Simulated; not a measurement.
# TaS2 (P-3m1): phonons up a ladder of methods, part 2 of 3

Which level is worth its cost for the vibrations of TaS2 (P-3m1)?

DFT PBEsol, scalar-relativistic, plane waves, PAW; PAW set soft_1 (the session's first sound run).

So far. Step 4 (Relaxing to small forces for the phonons): The largest force component left is 0.12 meV/Å and the pressure is 0.003 GPa, within the tolerances set. The cell now holds 18.88 Å³/atom.

**5. Phonons at this level, spin none, level PBEsol, PAW; PAW set soft 1**

Phonons at the base level, against which the other rungs are read.

Contents of input.yaml:

```yaml
crystal:
  lattice:
    - [3.3188914758, 0.0, 0.0]
    - [-1.6594457379, 2.8742443305, 0.0]
    - [0.0, 0.0, 5.9372991214]
  atoms:
    - { symbol: Ta, position: [0.0, 0.0, 0.0] }
    - { symbol: S, position: [0.3333333333, 0.6666666667, 0.2593446249] }
    - { symbol: S, position: [0.6666666667, 0.3333333333, 0.7406553751] }
kpoints:
  mp_grid: { grid: [15, 15, 8] }
hamiltonian:
  xc: pbesol
  pseudopotentials: { kind: paw, paw: { folder: soft_1 }, xc_functional: pbe }
scf:
  occupations: { method: methfessel_paxton, width: 0.2 }
output:
  eigenvalues: true
phonons:
  method: dfpt
```

Started as:

```sh
> dft run input.yaml --threads 4 --pin off --max-ram 16384MiB --backend cpu --events-out ev --progress --plain --runs-dir out
```

Numbers of over 12 decimals in the logs are rounded to 6 here.

The program printed:

```text
[...]
Crystal: 3 atoms, lattice volume = 56.638 Å³
Basis set: ecut = 420 eV, 1123 PW (Γ), exchange–correlation on 48×48×80 points (8 copies of the dense FFT grid, shifted against one another)
Bands: 17, of which v1, the nominal top of the filled ones, is band 13 counted from 1 (12 counted from 0)
Symmetry: 12 space group operations
k-points: 488 of 1800 (irreducible under 2 space group operations, time reversal used)
[...]
SCF iter   1: F=—  HF=-11582.104057 eV  |F-HF|=—  |Δ(HF+E_count)|=         —  Δρ=6.08e-2  dr2=8.84e0  ethr=3.10e-3  ⟨swp⟩=6.1  Hψ=49168  notcnv=0
[...]
SCF iter  12: F=-11580.488337 eV  HF=-11580.488337 eV  |F-HF|=1.82e-12  |Δ(HF+E_count)|=  1.46e-11  S|Δr|=    0.00e0  Δρ=3.76e-8  dr2=7.96e-13  ethr=1.00e-12  ⟨swp⟩=7.0  Hψ=39721  notcnv=0
SCF 1 converged in 12 iterations: F = -11580.488337 eV  dr2 = 7.96e-13
[...]
DFPT response loops at Γ: preconditioner auto → Kerker (q_TF=auto, 2.381 Å⁻¹) (partly filled bands, converged f_vac=0.006); β = 1.00, the filter's whole step (`scf.mixing.beta` (0.50) is not read by the response loops under this deck's `scf.mixing.preconditioner`; to damp them name `kerker` or `kerker_dos`, under which they read `scf.mixing.beta`, and type it under 1.00, their step now; both keys bind the ground state too); Broyden in place of MSR1
SCF converged after 12 iterations
[...]
Free energy (F): -11580.488337 eV
[...]
Internal energy: -11580.487766 eV  (E = F + TS)
E sigma→0 (E₀):  -11580.488194 eV
Entropy (-TS):   -0.000571 eV (-0.190 meV/atom)
Fermi energy:    10.598367 eV
[...]
--- Band table (eV; the first three rows and the last of 488) ---
  k-point 0: bands = [... 9 lower, 9.2897, 10.0526, 10.0526, 10.5218, 10.7879, 10.7879, 14.4567, 14.4567]
  k-point 1: bands = [... 9 lower, 8.8251, 10.0280, 10.0280, 10.7836, 10.7836, 10.8504, 14.5178, 14.5178]
  k-point 2: bands = [... 9 lower, 8.0048, 9.9699, 9.9699, 10.7732, 10.7732, 11.2886, 14.6687, 14.6687]
  k-point 487: bands = [... 9 lower, 6.6303, 6.8259, 7.8802, 11.3105, 11.8671, 13.6452, 14.1735, 16.2774]
--- Phonons (Γ-DFPT): 4 representative perturbations + reference, on 488 of 1800 k-points (Σ response iterations 12) ---
  k mesh reduced under 2 symmetry operations, with k and −k counted as one. Each operation leaves every solved perturbation unchanged. A smaller set is not used because it would not reduce the number of displacements times k-points to solve
  ASR residual: 2.130e-5 → 0.000e0 eV/Å²; symmetrization residual: 1.144e-5 eV/Å²
  ASR residual per site (eV/Å²): 2.13e-5 1.54e-5 1.54e-5
  Γ frequencies (cm⁻¹): 0.00 0.00 0.00 227.87 227.87 266.08 266.08 369.84 375.40
  non-analytic LO–TO correction: not included (Born effective charges unavailable; polar crystals: no LO–TO splitting at Γ)
```

Run time: 45 s. Hardware: 4 threads of Arm Neoverse V1, shared host; peak memory 1.5 GiB.

The column dr2 measures how far the density is from self-consistency, as an energy; F and HF (Harris–Foulkes) agree once it is small.

This step gave:

| Item | Value |
| --- | --- |
| sum-rule residual before enforcement | 2.13e-5 eV/Å² |
| point group | -3m |
| highest optical mode at the zone centre (no LO-TO term) | 375.4 cm⁻¹ |
| lowest optical zone-centre mode | 227.9 cm⁻¹ |

Patterns of degenerate modes are one choice out of their space. The modes at Γ (shares of kinetic energy by element, %):

```
mode  frequency (cm⁻¹)  symmetry  Ta %  S %
   1               0.0  acoustic    74   26
   2               0.0  acoustic    74   26
   3               0.0  acoustic    74   26
   4             227.9        Eu    26   74
   5             227.9        Eu    26   74
   6             266.1        Eg     0  100
   7             266.1        Eg     0  100
   8             369.8       A1g     0  100
   9             375.4       A2u    26   74
```

Displacements in mode 5 (227.9 cm⁻¹), the largest set to 1:
```
Ta1  0.00 -0.35  0.00
S2   0.00  1.00  0.00
S3   0.00  1.00  0.00
```

Displacements in mode 8 (369.8 cm⁻¹), the largest set to 1:
```
Ta1  0.00  0.00  0.00
S2   0.00  0.00 -1.00
S3   0.00  0.00  1.00
```

Acoustic zeros apart, the lowest mode solved is real, 228 cm⁻¹.

**6. Relaxation at the next level, spin none, level LDA, PAW; PAW set soft 1**

LDA is the simplest rung. It overbinds, so a smaller cell is to be expected. The cell is relaxed at this level first, starting from the base cell; the level goes from PBEsol, PAW; PAW set soft_1 to LDA, PAW; PAW set soft_1.

This step: DFT LDA, scalar-relativistic, plane waves, PAW; PAW set soft_1.

input.yaml, as its differences from that of step 5:

```diff
@@ -12,3 +12,3 @@
 hamiltonian:
-  xc: pbesol
+  xc: lda
   pseudopotentials: { kind: paw, paw: { folder: soft_1 }, xc_functional: pbe }
@@ -17,4 +17,9 @@
 output:
+  forces: true
+  stress: true
   eigenvalues: true
-phonons:
-  method: dfpt
+relax:
+  adjacent_minimum: "off"
+  f_tol: 0.001
+  max_steps: 60
+  cell: { stress_tol: 0.01 }
```

The program printed:

```text
[...]
Crystal: 3 atoms, lattice volume = 56.638 Å³
Basis set: ecut = 420 eV, 1123 PW (Γ)
Bands: 17, of which v1, the nominal top of the filled ones, is band 13 counted from 1 (12 counted from 0)
Symmetry: 12 space group operations
[...]
k-points: 192 of 1800
[...]
--- Relaxed structure (6 steps of the walk, 6 accepted, 2 SCFs on fresh bases) ---
[...]
cell:  # Å, volume = 53.7345 Å³
    - [3.292327, 0.0, 0.0]
    - [-1.646163, 2.851239, 0]
    - [0.0, 0, 5.724226]
  atoms:
    - { symbol: Ta, position: [0, 0, -1.9630429789548678e-19] }
    - { symbol: S, position: [0.333333, 0.666667, 0.268339] }
    - { symbol: S, position: [0.666667, 0.333333, 0.731661] }
[key lines of the parts left out:]
SCF converged after 10 iterations
Free energy (F): -11425.754496 eV
Fermi energy:    11.262810 eV
P = ⅓ Tr σ = 0.0003 GPa (0.003 kbar)
```

It took 20 s on 4 threads; peak memory 0.47 GiB.

The steps of the relaxation:

```csv
step,energy less that of the first step (eV),largest force component (eV/Å),pressure (GPa),volume (Å³)
1,0.0000,0.1905,-2.92,56.64
2,-0.0119,0.0129,1.76,52.59
3,-0.0202,0.0022,-0.11,54.01
4,-0.0206,0.0035,-0.02,53.74
5,-0.0206,0.0005,0.00,53.74
6*,-0.0199,0.0004,-0.01,53.74
7,-0.0199,0.0000,0.00,53.73
8*,-0.0199,0.0000,0.00,53.73
```

Relaxation steps marked * repeat the geometry before them on a plane-wave basis chosen anew for their cell, so energy and pressure can jump there.

The run keeps the 12 symmetry operations that it works with, so distortions that break them were not tested.

| conventional cell, symmetrised | before | after | change |
| --- | --- | --- | --- |
| a (Å) | 3.319 | 3.292 | -0.8 % |
| b (Å) | 3.319 | 3.292 | -0.8 % |
| c (Å) | 5.937 | 5.724 | -3.6 % |
| volume (Å³/atom) | 18.88 | 17.91 | -5.1 % |

The atoms that moved most (Å, as changes of fractional coordinates times the final cell):

```csv
atom,dx,dy,dz,length
S2,0.000,0.000,0.051,0.051
S3,0.000,0.000,-0.051,0.051
```

Final coordinates:

```xyz
3
Lattice="3.2923 0.0000 0.0000 -1.6462 2.8512 0.0000 0.0000 0.0000 5.7242" Properties=species:S:1:pos:R:3 pbc="T T T"
Ta    0.0000    0.0000    0.0000
S     0.0000    1.9008    1.5360
S     1.6462    0.9504    4.1882
```

This step gave:

| Property | Result |
| --- | --- |
| pressure | 2.51e-4 GPa |
| volume per atom | 17.91 Å³ |

The volume is 17.91 Å³/atom, -5.1 % against the base level.

The cell shrank by 5.1 % in volume. From the first step to the last the energy fell by 0.020 eV, across changes of basis, and the largest move was 0.05 Å (S2 and 1 other atom alike).

**7. Phonons at this level, spin none, level LDA, PAW; PAW set soft 1**

Phonons at this level's own cell.

input.yaml, the sections that differ from step 6:

```yaml
crystal:
  lattice:
    - [3.2923269691, 0.0, 0.0]
    - [-1.6461634845, 2.8512387928, 0.0]
    - [0.0, 0.0, 5.7242262687]
  atoms:
    - { symbol: Ta, position: [0.0, 0.0, 0.0] }
    - { symbol: S, position: [0.3333333333, 0.6666666667, 0.2683387782] }
    - { symbol: S, position: [0.6666666667, 0.3333333333, 0.7316612218] }
output:
  eigenvalues: true
phonons:
  method: dfpt
# kpoints, hamiltonian, scf: as in step 6
# relax: removed
```

The program printed:

```text
[...]
Crystal: 3 atoms, lattice volume = 53.735 Å³
Basis set: ecut = 420 eV, 1051 PW (Γ), exchange–correlation on 48×48×80 points (8 copies of the dense FFT grid, shifted against one another)
Bands: 17, of which v1, the nominal top of the filled ones, is band 13 counted from 1 (12 counted from 0)
Symmetry: 12 space group operations
k-points: 488 of 1800 (irreducible under 2 space group operations, time reversal used)
[...]
k-point 2: bands = [... 9 lower, 8.7236, 10.6787, 10.6787, 11.4346, 11.4346, 12.0680, 15.3716, 15.3716]
  k-point 487: bands = [... 9 lower, 7.2631, 7.4545, 8.5540, 11.9924, 12.6053, 14.4002, 14.9633, 17.0064]
[...]
ASR residual: 4.048e-5 → 0.000e0 eV/Å²; symmetrization residual: 3.638e-6 eV/Å²
  ASR residual per site (eV/Å²): 7.11e-6 4.05e-5 4.05e-5
  Γ frequencies (cm⁻¹): 0.00 0.00 0.00 233.69 233.69 272.01 272.01 377.71 380.39
[...]
[key lines of the parts left out:]
SCF converged after 11 iterations
Free energy (F): -11425.754497 eV
Fermi energy:    11.262810 eV
```

It took 44 s on 4 threads; peak memory 1.4 GiB; 2.7 min of CPU time.

The highest optical mode at the zone centre (no LO-TO term) is 380.4 cm⁻¹, +5.0 cm⁻¹ against the base run, at a volume -5.1 % from the base. Acoustic zeros apart, the lowest mode solved is real, 234 cm⁻¹.

**8. Relaxation at the next level, spin none, level PBE, PAW; PAW set soft 1**

PBE is the common GGA; it tends to give cells a little large. The cell is relaxed at this level first, starting from the base cell; the level goes from PBEsol, PAW; PAW set soft_1 to PBE, PAW; PAW set soft_1.

This step: DFT PBE, scalar-relativistic, plane waves, PAW; PAW set soft_1.

Contents of input.yaml:

```yaml
crystal:
  lattice:
    - [3.3188914758, 0.0, 0.0]
    - [-1.6594457379, 2.8742443305, 0.0]
    - [0.0, 0.0, 5.9372991214]
  atoms:
    - { symbol: Ta, position: [0.0, 0.0, 0.0] }
    - { symbol: S, position: [0.3333333333, 0.6666666667, 0.2593446249] }
    - { symbol: S, position: [0.6666666667, 0.3333333333, 0.7406553751] }
kpoints:
  mp_grid: { grid: [15, 15, 8] }
hamiltonian:
  xc: pbe
  pseudopotentials: { kind: paw, paw: { folder: soft_1 } }
scf:
  occupations: { method: methfessel_paxton, width: 0.2 }
output:
  forces: true
  stress: true
  eigenvalues: true
relax:
  adjacent_minimum: "off"
  f_tol: 0.001
  max_steps: 60
  cell: { stress_tol: 0.01 }
```

The program printed:

```text
[...]
Crystal: 3 atoms, lattice volume = 56.638 Å³
Basis set: ecut = 420 eV, 1123 PW (Γ), exchange–correlation on 48×48×80 points (8 copies of the dense FFT grid, shifted against one another)
Bands: 17, of which v1, the nominal top of the filled ones, is band 13 counted from 1 (12 counted from 0)
Symmetry: 12 space group operations
[...]
k-points: 192 of 1800
[...]
k-point 191: bands = [... 9 lower, 4.8002, 4.8002, 4.8635, 9.7220, 9.8427, 9.8427, 12.9364, 12.9364]
--- Relaxed structure (12 steps of the walk, 12 accepted, 2 SCFs on fresh bases) ---
[...]
cell:  # Å, volume = 66.7709 Å³
    - [3.377463, 0.0, 0.0]
    - [-1.688732, 2.924969, 0]
    - [0.0, 0, 6.758892]
  atoms:
    - { symbol: Ta, position: [0, 0, 0] }
    - { symbol: S, position: [0.333333, 0.666667, 0.226950] }
    - { symbol: S, position: [0.666667, 0.333333, 0.773050] }
[key lines of the parts left out:]
SCF converged after 7 iterations
Free energy (F): -11740.489371 eV
Fermi energy:    8.350223 eV
P = ⅓ Tr σ = -0.0030 GPa (-0.030 kbar)
```

The job ended after 38 s (4 threads; peak memory 0.51 GiB; 2.4 min of CPU time).

Step by step:

| step | energy less that of the first step (eV) | largest force component (eV/Å) | pressure (GPa) | volume (Å³) |
| --- | --- | --- | --- | --- |
| 1 | 0.0000 | 0.2065 | 4.74 | 56.64 |
| 2 | -0.0270 | 0.2235 | -0.85 | 63.93 |
| 3 | -0.0577 | 0.0193 | 0.00 | 62.52 |
| 4 | -0.0609 | 0.0064 | 0.20 | 63.04 |
| 5 | -0.0624 | 0.0036 | 0.21 | 64.09 |
| 6 | -0.0628 | 0.0109 | 0.10 | 64.96 |
| 7 | -0.0628 | 0.0013 | 0.00 | 65.14 |
| 8 | -0.0628 | 0.0004 | 0.00 | 65.21 |
| 9* | -0.0657 | 0.0007 | 0.05 | 65.21 |
| 10 | -0.0660 | 0.0032 | 0.03 | 66.02 |
| 11 | -0.0660 | 0.0023 | 0.02 | 66.58 |
| 12 | -0.0660 | 0.0001 | 0.00 | 66.67 |
| 13 | -0.0660 | 0.0008 | 0.00 | 66.77 |
| 14* | -0.0663 | 0.0009 | 0.00 | 66.77 |

Relaxation steps marked * repeat the geometry before them on a plane-wave basis chosen anew for their cell, so energy and pressure can jump there.

The run keeps the 12 symmetry operations that it works with, so distortions that break them were not tested.

```csv
cell as run,before,after,change
a (Å),3.319,3.377,+1.8 %
b (Å),3.319,3.377,+1.8 %
c (Å),5.937,6.759,+13.8 %
volume (Å³/atom),18.88,22.26,+17.9 %
```

The atoms that moved most (Å, as changes of fractional coordinates times the final cell):

```
atom     dx     dy      dz  length
  S2  0.000  0.000  -0.219   0.219
  S3  0.000  0.000   0.219   0.219
```

Final coordinates:

```xyz
3
Lattice="3.3775 0.0000 0.0000 -1.6887 2.9250 0.0000 0.0000 0.0000 6.7589" Properties=species:S:1:pos:R:3 pbc="T T T"
Ta    0.0000    0.0000    0.0000
S     0.0000    1.9500    1.5339
S     1.6887    0.9750    5.2250
```

The volume is 22.26 Å³/atom, +17.9 % against the base level.

The cell grew by 17.9 % in volume. From the first step to the last the energy fell by 0.066 eV, across changes of basis, and the largest move was 0.22 Å (S2 and 1 other atom alike).

**9. Phonons at this level, spin none, level PBE, PAW; PAW set soft 1**

Phonons at this level's own cell.

input.yaml, the sections that differ from step 8:

```yaml
crystal:
  lattice:
    - [3.3774634157, 0.0, 0.0]
    - [-1.6887317079, 2.9249691184, 0.0]
    - [0.0, 0.0, 6.7588917057]
  atoms:
    - { symbol: Ta, position: [0.0, 0.0, 0.0] }
    - { symbol: S, position: [0.3333333333, 0.6666666667, 0.2269502764] }
    - { symbol: S, position: [0.6666666667, 0.3333333333, 0.7730497236] }
output:
  eigenvalues: true
phonons:
  method: dfpt
# kpoints, hamiltonian, scf: as in step 8
# relax: removed
```

The program printed:

```text
[...]
Crystal: 3 atoms, lattice volume = 66.771 Å³
Basis set: ecut = 420 eV, 1307 PW (Γ), exchange–correlation on 48×48×96 points (8 copies of the dense FFT grid, shifted against one another)
Bands: 17, of which v1, the nominal top of the filled ones, is band 13 counted from 1 (12 counted from 0)
Symmetry: 12 space group operations
k-points: 488 of 1800 (irreducible under 2 space group operations, time reversal used)
[...]
k-point 2: bands = [... 9 lower, 5.7544, 7.5763, 7.5763, 8.4716, 8.4716, 8.8584, 12.3081, 12.3081]
  k-point 487: bands = [... 9 lower, 4.4539, 4.6837, 5.6825, 8.9479, 9.5292, 11.0888, 11.7368, 13.7587]
[...]
ASR residual: 3.345e-5 → 0.000e0 eV/Å²; symmetrization residual: 1.615e-5 eV/Å²
  ASR residual per site (eV/Å²): 3.34e-5 7.54e-6 7.54e-6
  Γ frequencies (cm⁻¹): 0.00 0.00 0.00 215.07 215.07 255.25 255.25 360.48 362.04
[...]
[key lines of the parts left out:]
SCF converged after 11 iterations
Free energy (F): -11740.489371 eV
Fermi energy:    8.350223 eV
```

It took 53 s on 4 threads; peak memory 1.6 GiB.

The highest optical mode at the zone centre (no LO-TO term) is 362.0 cm⁻¹, -13.4 cm⁻¹ against the base run, at a volume +17.9 % from the base. Acoustic zeros apart, the lowest mode solved is real, 215 cm⁻¹.

**10. Relaxation at the next level, spin none, level PBE+D3(BJ), PAW; PAW set soft 1**

PBE is the common GGA; it tends to give cells a little large. A dispersion correction is added, which pulls weakly bound parts together and so changes the cell and the soft modes. The cell is relaxed at this level first, starting from the base cell; the level goes from PBEsol, PAW; PAW set soft_1 to PBE+D3(BJ), PAW; PAW set soft_1. More than one thing changes, so a shift can't be laid on one alone.

This step: DFT PBE+D3(BJ), scalar-relativistic, plane waves, PAW; PAW set soft_1.

Contents of input.yaml:

```yaml
crystal:
  lattice:
    - [3.3188914758, 0.0, 0.0]
    - [-1.6594457379, 2.8742443305, 0.0]
    - [0.0, 0.0, 5.9372991214]
  atoms:
    - { symbol: Ta, position: [0.0, 0.0, 0.0] }
    - { symbol: S, position: [0.3333333333, 0.6666666667, 0.2593446249] }
    - { symbol: S, position: [0.6666666667, 0.3333333333, 0.7406553751] }
kpoints:
  mp_grid: { grid: [15, 15, 8] }
hamiltonian:
  xc: pbe
  dispersion: d3bj
  pseudopotentials: { kind: paw, paw: { folder: soft_1 } }
scf:
  occupations: { method: methfessel_paxton, width: 0.2 }
output:
  forces: true
  stress: true
  eigenvalues: true
  write_density: true
  write_potential: true
  elf: true
  volumetric_format: npy
relax:
  adjacent_minimum: "off"
  f_tol: 0.001
  max_steps: 60
  cell: { stress_tol: 0.01 }
```

The program printed:

```text
[...]
Crystal: 3 atoms, lattice volume = 56.638 Å³
Basis set: ecut = 420 eV, 1123 PW (Γ), exchange–correlation on 48×48×80 points (8 copies of the dense FFT grid, shifted against one another)
Bands: 17, of which v1, the nominal top of the filled ones, is band 13 counted from 1 (12 counted from 0)
Symmetry: 12 space group operations
[...]
k-points: 192 of 1800
[...]
k-point 191: bands = [... 9 lower, 7.0873, 7.5401, 7.5401, 12.2906, 12.2906, 12.6420, 16.2946, 16.2946]
--- Relaxed structure (6 steps of the walk, 5 accepted, 1 SCFs on fresh bases) ---
[...]
cell:  # Å, volume = 55.5312 Å³
    - [3.328559, 0.0, 0.0]
    - [-1.664280, 2.882617, 0]
    - [0.0, 0, 5.787538]
  atoms:
    - { symbol: Ta, position: [0, 0, 0] }
    - { symbol: S, position: [0.333333, 0.666667, 0.266924] }
    - { symbol: S, position: [0.666667, 0.333333, 0.733076] }
[key lines of the parts left out:]
SCF converged after 7 iterations
Free energy (F): -11741.681141 eV
Fermi energy:    11.067756 eV
P = ⅓ Tr σ = -0.0012 GPa (-0.012 kbar)
```

The job ended after 19 s (4 threads; peak memory 0.48 GiB).

Step by step:

```
step  energy less that of the first step (eV)  largest force component (eV/Å)  pressure (GPa)  volume (Å³)
   1                                   0.0000                          0.2200            1.01        56.64
   2                                  -0.0065                          0.1939           -0.58        54.96
   3                                  -0.0093                          0.0011           -0.26        55.76
   4                                  -0.0095                          0.0039           -0.04        55.56
   5                                  -0.0095                          0.0048            0.02        55.52
   6                                  -0.0095                          0.0000            0.00        55.53
  7*                                  -0.0093                          0.0001            0.00        55.53
```

Relaxation steps marked * repeat the geometry before them on a plane-wave basis chosen anew for their cell, so energy and pressure can jump there. Relaxation step 5 was tried and not accepted.

The run keeps the 12 symmetry operations that it works with, so distortions that break them were not tested.

```csv
"conventional cell, symmetrised",before,after,change
a (Å),3.319,3.329,+0.3 %
b (Å),3.319,3.329,+0.3 %
c (Å),5.937,5.788,-2.5 %
volume (Å³/atom),18.88,18.51,-2.0 %
```

The atoms that moved most (Å, as changes of fractional coordinates times the final cell):

```csv
atom,dx,dy,dz,length
S2,0.000,0.000,0.044,0.044
S3,0.000,0.000,-0.044,0.044
```

The relaxed structure:

```xyz
3
Lattice="3.3286 0.0000 0.0000 -1.6643 2.8826 0.0000 0.0000 0.0000 5.7875" Properties=species:S:1:pos:R:3 pbc="T T T"
Ta    0.0000    0.0000    0.0000
S     0.0000    1.9217    1.5448
S     1.6643    0.9609    4.2427
```

The volume is 18.51 Å³/atom, -2.0 % against the base level.

The cell shrank by 2.0 % in volume. From the first step to the last the energy fell by 0.009 eV, across changes of basis, and the largest move was 0.044 Å (S2 and 1 other atom alike).

(Part 2 of 3 ends here.)

[Logs are printed without paths, hosts, clocks, repeated set-up lines and the standing remarks that a program may print on its own settings, such as how far it seeks lower states.]

[Hosts, paths, dates, database ids (printed as entryN), source tags and the programs' standing remarks are cut or masked in the printed files.]
